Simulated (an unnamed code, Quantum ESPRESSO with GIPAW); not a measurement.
# Al5C3N: working out the 27Al quadrupolar coupling

A plane-wave PAW calculation (PBEsol, the unnamed code) gives this electric field gradient, in 10²¹ V/m² and Cartesian axes, at one Al site of Al5C3N (atom 1; AlNC3; site symmetry 3m):

```
     -2.2086        0.0000        0.0000
      0.0000       -2.2086        0.0000
      0.0000        0.0000        4.4172
```

27Al has spin 5/2, Q = 0.1466 barn and |γ|/2π = 11.1031 MHz/T. The cell is the P6_3/mmc form of a database entry, atoms relaxed, static and at 0 K. The PAW files were made for PBE.

**Task.** Find C_Q, η_Q and ν_Q, and the shift and width of the central transition under fast MAS at 9.4 T and 20 T.

1. The tensor is symmetric and traceless. Its eigenvalues, ordered by size, are V_xx = -2.2086, V_yy = -2.2086 and V_zz = 4.4172.

2. η_Q = (V_xx − V_yy)/V_zz = 0.000.

3. C_Q = eQV_zz/h. One unit of 10²¹ V/m² with one barn gives 24.18 MHz, so C_Q = 24.18 × 0.1466 × 4.4172 = 15.658 MHz. A spectrum shows its size, not its sign.

4. ν_Q = 3C_Q/[2I(2I−1)] = 2.349 MHz in size, and P_Q = |C_Q|√(1 + η²/3) = 15.658 MHz.

5. The resonances lie at ν0 = 104.37 and 222.06 MHz, so ν_Q/ν0 is 0.023 at most and second order holds. The centre of gravity moves by δ_Q = −(3/40)(P_Q/ν0)² F × 10⁶ ppm, with F = [I(I+1) − 3/4]/[I²(2I−1)²] = 0.08: -135 ppm at 9.4 T and -29.8 ppm at 20 T.

6. Summing the second-order term over orientations gives a full width of 289 ppm (30 kHz) and 63.9 ppm (14 kHz). In ppm both fall as 1/B²: (9.4/20)² = 0.221. The spinning rate must pass the static width for this shape to show cleanly.

Run time: 5 s on 4 threads of Arm Neoverse V1, shared host (unnamed code, SCF and fields at the nuclei, PBEsol, Al5C3N, 18 atoms, k-mesh 10×10×2, cutoff 420 eV).

[Banner, clock, file and message-heading lines were taken out of the pw.x and gipaw.x logs.]

[Logs are printed without paths, hosts, clocks, repeated set-up lines and the standing remarks that a program may print on its own settings, such as how far it seeks lower states.]

[Hosts, paths, dates, database ids (printed as entryN), source tags and the programs' standing remarks are cut or masked in the printed files.]

[This study's Quantum ESPRESSO runs used a patched development version (8.0dev).]
